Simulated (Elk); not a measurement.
## Cost against accuracy in the optics of PrSb

Settings are changed, step by step, from a base run on PrSb.

Main program and level: Elk 11.2.3 (patched build); DFT, LDA, all-electron APW+lo, Dirac cores, scalar-relativistic bands, independent-particle optical response without local fields.

### Step 1. The starting structure

Symmetry: P4/mmm, No. 123, tetragonal system. The conventional cell has a = 3.860 Å, b = 3.860 Å, c = 3.187 Å, α = 90.00°, β = 90.00°, γ = 90.00°. Nearest to Pr lie 8 Sb at 3.16 Å and 2 Pr at 3.19 Å. Sb has 8 Pr at 3.16 Å and 2 Sb at 3.19 Å nearest. Farther neighbours are not listed.

### Step 2. Ground state

The self-consistent density comes first; it also tells whether there is a gap, which decides the occupations and the need for a Drude term.

This step: DFT, LDA, all-electron APW+lo, Dirac cores, scalar-relativistic bands, ground state (Elk 11.2.3 (patched build)).

The input, elk.in:

```
tasks
  0
  120

xctype
  3

nempty
  10

lorbcnd
  .true.

rgkmax
  7.0

spinpol
  .true.

reducebf
  0.5

swidth
  0.0018375

maxscl
  100

epsengy
  1e-05

sppath
  './'

avec
  7.2943428411 0.0000000000 0.0000000000
  0.0000000000 7.2943428411 0.0000000000
  0.0000000000 0.0000000000 6.0225571592

atoms
  2
  'Pr.in'
  1
  0.0000000000 0.0000000000 0.0000000000   0.000 0.000 1.000
  'Sb.in'
  1
  0.5000000000 0.5000000000 0.5000000000   0.000 0.000 0.000

ngridk
  7 7 8

vkloff
  0.2500 0.5000 0.6250
```

Started as:

```bash
$ OMP_NUM_THREADS=2 elk
```

Numbers of over 12 decimals in the logs are rounded to 6 here.

The log of the run:

```text
┌─────────────────────────┐
│ Elk code version 11.2.3 │
└─────────────────────────┘

All units are atomic (Hartree, Bohr, etc.)

┌─────────────────────────────────────────────────┐
│ Ground-state run starting from atomic densities │
└─────────────────────────────────────────────────┘

Lattice vectors :
   7.294342841       0.000000000       0.000000000
   0.000000000       7.294342841       0.000000000
   0.000000000       0.000000000       6.022557159

Reciprocal lattice vectors :
  0.8613778436       0.000000000       0.000000000
[...]
total calculated charge     :    109.9990192
 total charge                :    110.0000000
 error                       :   0.9807719503E-03

Moments :
 interstitial                :   0.1731595995
 muffin-tins
  species : 1 (Pr)
   atom 1                    :    2.113140723
  species : 2 (Sb)
   atom 1                    :  -0.6065906370E-01
 total in muffin-tins        :    2.052481659
 total moment                :    2.225641259

┌──────────────────────────────┐
│ Self-consistent loop stopped │
└──────────────────────────────┘

Warning : core states of species 2 leak from the muffin-tin :   0.8200361666E-03

Wrote STATE.OUT
[key lines of the parts left out:]
total energy                :     -15714.306580532
```

Elapsed: 5.1 min, on 2 threads of Arm Neoverse V2, shared host; peak memory 0.19 GiB.

This step gave:

```
total energy           : -15714 Ha
Fermi energy           : 10.14 eV
DOS at the Fermi level : 11.51 states/eV/cell
total moment           : 2.226 μB
```

There are states at the Fermi level within the smearing, so the occupations stay smeared and the carriers get a Drude term.

### Step 3. Independent particles

With the density converged, the vertical transitions are summed over the zone.

This step: DFT, LDA, all-electron APW+lo, Dirac cores, scalar-relativistic bands, independent-particle optical response without local fields (Elk 11.2.3 (patched build)).

elk.in: that of step 2 with these lines changed.

```diff
@@ -1,4 +1,10 @@
 tasks
-  0
-  120
+  121
+
+optcomp
+  1 1
+  3 3
+
+intraband
+  .true.
 
@@ -23,9 +29,7 @@
 swidth
-  0.0018375
+  0.0036749
 
-maxscl
-  100
-
-epsengy
-  1e-05
+wplot
+  400 100 0
+  0.0 1.10248
 
@@ -43,3 +47,3 @@
   1
-  0.0000000000 0.0000000000 0.0000000000   0.000 0.000 1.000
+  0.0000000000 0.0000000000 0.0000000000   0.000 0.000 0.001
   'Sb.in'
```

Started as:

```bash
$ OMP_NUM_THREADS=2 elk
```

The log of the run:

```text
┌─────────────────────────────────┐
│ Elk code version 11.2.3 started │
└─────────────────────────────────┘

┌────────────────────┐
│ Current task : 121 │
└────────────────────┘

Warning(init1): few empty states an atom for a second variation :    10.00000000
 they are its basis, with spin, DFT+U, afieldc (12 by default), in Hartree-Fock and RDMFT; 30 and more for pressures

Info(dielectric):
 dielectric tensor written to EPSILON_ij.OUT
 optical conductivity written to SIGMA_ij.OUT
 plasma frequency written to PLASMA_ij.OUT
 for components
  i = 1, j = 1
  i = 3, j = 3

┌──────────────────┐
│ Elk code stopped │
└──────────────────┘
```

Elapsed: 5.2 s, on 2 threads; peak memory 0.03 GiB; 11 s of CPU time.

Numbers from this step:

| Item | Value |
| --- | --- |
| Drude plasma energy, first axis | 2.345 eV |

Sum at mesh points, not converged in k. Table of Im ε by photon energy; read off at these points:

```tsv
photon energy (eV)	E ∥ x	E ∥ z
0.50	33.7	66.5
1.00	19.0	47.1
1.50	19.8	34.5
1.58	20.8	35.7
2.00	17.4	29.1
2.50	14.6	23.2
3.00	15.3	16.9
3.50	12.9	14.9
4.00	12.8	13.7
4.50	13.9	12.7
4.58	14.2	12.1
5.00	11.0	7.59
5.50	7.16	5.65
6.00	7.43	6.86
6.50	6.35	6.41
7.00	6.05	5.33
7.50	5.10	3.03
8.00	4.58	2.29
8.50	4.32	1.70
9.00	2.90	1.32
9.50	2.82	1.23
10.00	2.67	1.10
10.50	1.97	1.24
11.00	1.45	1.28
11.50	1.37	1.30
12.00	1.08	1.16
12.50	1.02	1.14
13.00	0.820	1.02
13.50	0.805	0.848
14.00	0.721	0.519
14.50	0.640	0.484
15.00	0.490	0.418
15.50	0.420	0.397
16.00	0.347	0.528
16.50	0.309	1.52
17.00	0.410	0.542
```

The Im ε (E ∥ x) has a distinct peak at 1.57 eV. 

### Step 4. RPA with local fields

The induced potential is part of this response.

This step: DFT, LDA, all-electron APW+lo, Dirac cores, scalar-relativistic bands, RPA, optical limit (Elk 11.2.3 (patched build)).

elk.in: that of step 3 with these lines changed.

```diff
@@ -1,3 +1,9 @@
 tasks
-  121
+  320
+
+fxctype
+  1
+
+gmaxrf
+  3
```

Started as:

```bash
$ OMP_NUM_THREADS=2 elk
```

The log of the run:

```text

```

It took 11 min on 2 threads; peak memory 0.15 GiB.

The run was cut off at its time limit.

### Step 5. Loss at larger momentum

At finite momentum transfer the loss function −Im 1/ε shows plasmons and single-particle transitions.

This step: DFT, LDA, all-electron APW+lo, Dirac cores, scalar-relativistic bands, RPA, finite momentum transfer (Elk 11.2.3 (patched build)).

elk.in: that of step 4 with these lines changed.

```diff
@@ -9,8 +9,4 @@
 
-optcomp
-  1 1
-  3 3
-
-intraband
-  .true.
+vecql
+  0.7142857143 0.0000000000 0.0000000000
 
@@ -39,3 +35,3 @@
   400 100 0
-  0.0 1.10248
+  0.0 1.46997
```

Started as:

```bash
$ OMP_NUM_THREADS=2 elk
```

The log of the run:

```text

```

It took 11 min on 2 threads; peak memory 0.15 GiB.

The run was cut off at its time limit.

### Step 6. Broadening, 0.05 eV

In Elk the same width broadens the lines, damps the carriers and smears the Fermi surface, so the Drude weight can move with it.

This step: DFT, LDA, all-electron APW+lo, Dirac cores, scalar-relativistic bands, independent-particle optical response without local fields (Elk 11.2.3 (patched build)).

elk.in: that of step 5 with these lines changed.

```diff
@@ -1,12 +1,10 @@
 tasks
-  320
+  121
 
-fxctype
-  1
+optcomp
+  1 1
+  3 3
 
-gmaxrf
-  3
-
-vecql
-  0.7142857143 0.0000000000 0.0000000000
+intraband
+  .true.
 
@@ -31,3 +29,3 @@
 swidth
-  0.0036749
+  0.0018375
 
@@ -35,3 +33,3 @@
   400 100 0
-  0.0 1.46997
+  0.0 1.10248
```

Started as:

```bash
$ OMP_NUM_THREADS=2 elk
```

The log of the run:

```text
┌─────────────────────────────────┐
│ Elk code version 11.2.3 started │
└─────────────────────────────────┘

┌────────────────────┐
│ Current task : 121 │
└────────────────────┘

Warning(init1): few empty states an atom for a second variation :    10.00000000
 they are its basis, with spin, DFT+U, afieldc (12 by default), in Hartree-Fock and RDMFT; 30 and more for pressures

Info(dielectric):
 dielectric tensor written to EPSILON_ij.OUT
 optical conductivity written to SIGMA_ij.OUT
 plasma frequency written to PLASMA_ij.OUT
 for components
  i = 1, j = 1
  i = 3, j = 3

┌──────────────────┐
│ Elk code stopped │
└──────────────────┘
```

Elapsed: 5.2 s, on 2 threads; peak memory 0.04 GiB.

Read-outs, printed or worked out from the files:

| Property | Result |
| --- | --- |
| Drude plasma energy, first axis | 2.385 eV |

The Im ε, E ∥ x has structure finer than the step of the table below, so its rows give means over 0.5 eV, whole bins alone (the curve runs from 0.3 to 17.3 eV). Peaks (eV: height): base run 1.57: 20.8; broadening, 0.05 eV 1.57: 22.7, 2.77: 16.9, 4.58: 15.4.

The runs together, line E ∥ x. The Im ε, E ∥ x by photon energy; means over each step:

```tsv
photon energy (eV)	base run	broadening, 0.05 eV
1.0	19.9	19.7
1.5	19.4	19.9
2.0	17.6	17.9
2.5	14.9	14.7
3.0	15.2	15.6
3.5	13.1	13.0
4.0	12.9	13.0
4.5	13.8	14.2
5.0	11.0	11.2
5.5	7.72	7.57
6.0	7.45	7.55
6.5	6.53	6.46
7.0	6.07	6.16
7.5	5.05	5.02
8.0	4.55	4.54
8.5	4.06	4.16
9.0	2.95	2.85
9.5	2.81	2.79
10.0	2.67	2.70
10.5	1.98	1.95
11.0	1.42	1.37
11.5	1.30	1.28
12.0	1.09	1.06
12.5	0.997	0.973
13.0	0.859	0.841
13.5	0.803	0.795
14.0	0.703	0.683
14.5	0.658	0.658
15.0	0.503	0.478
15.5	0.409	0.392
16.0	0.332	0.307
16.5	0.308	0.275
17.0	0.437	0.405
```

The Drude plasma energy along the first axis goes from 2.34 to 2.39 eV, at about the same cost with the bands' step included (this step alone took 5.2 s, against 5.2 s).

### Step 7. What came out

| Item | Value |
| --- | --- |
| Drude plasma energy, first axis | 2.34 eV |

In words: The Drude plasma energy along the first axis moves in “broadening, 0.05 eV” (+2 %). Along x the bare Drude plasma energy is 2.3 eV; Re ε first rises through zero at 0.54 eV, far lower, because interband transitions screen the carriers. Im ε is 31 there, so the loss peak at that energy is weak. The carriers' damping of 0.1 eV is typed, not computed; at 0.8 eV the carriers give 5 % of Im ε along the first axis; the rest comes from the sum over bands, which at low energy also holds close bands and the noise of the mesh. Open f shells are treated without a Hubbard term, which puts f bands too near the Fermi level. Spin-orbit coupling is left out although heavy atoms are present. The magnetic state comes from one start and need not be the lowest. The curves end at 17 eV, about where the summed bands run out. In the base run the sum runs over mesh points 0.25 Å⁻¹ apart with no interpolation, so peaks are partly noise of the mesh, and the Drude plasma energy, a sum over the Fermi surface, isn't converged. Besides steps told in other documents, this task had 2 steps that ran out of time and 1 run with a known fault of program or setting; those not told in a step above aren't shown.

[Machine, clock and banner lines and Python warnings are left out of the logs.]

[Logs are printed without paths, hosts, clocks, repeated set-up lines and the standing remarks that a program may print on its own settings, such as how far it seeks lower states.]

[Hosts, paths, dates, database ids (printed as entryN), source tags and the programs' standing remarks are cut or masked in the printed files.]
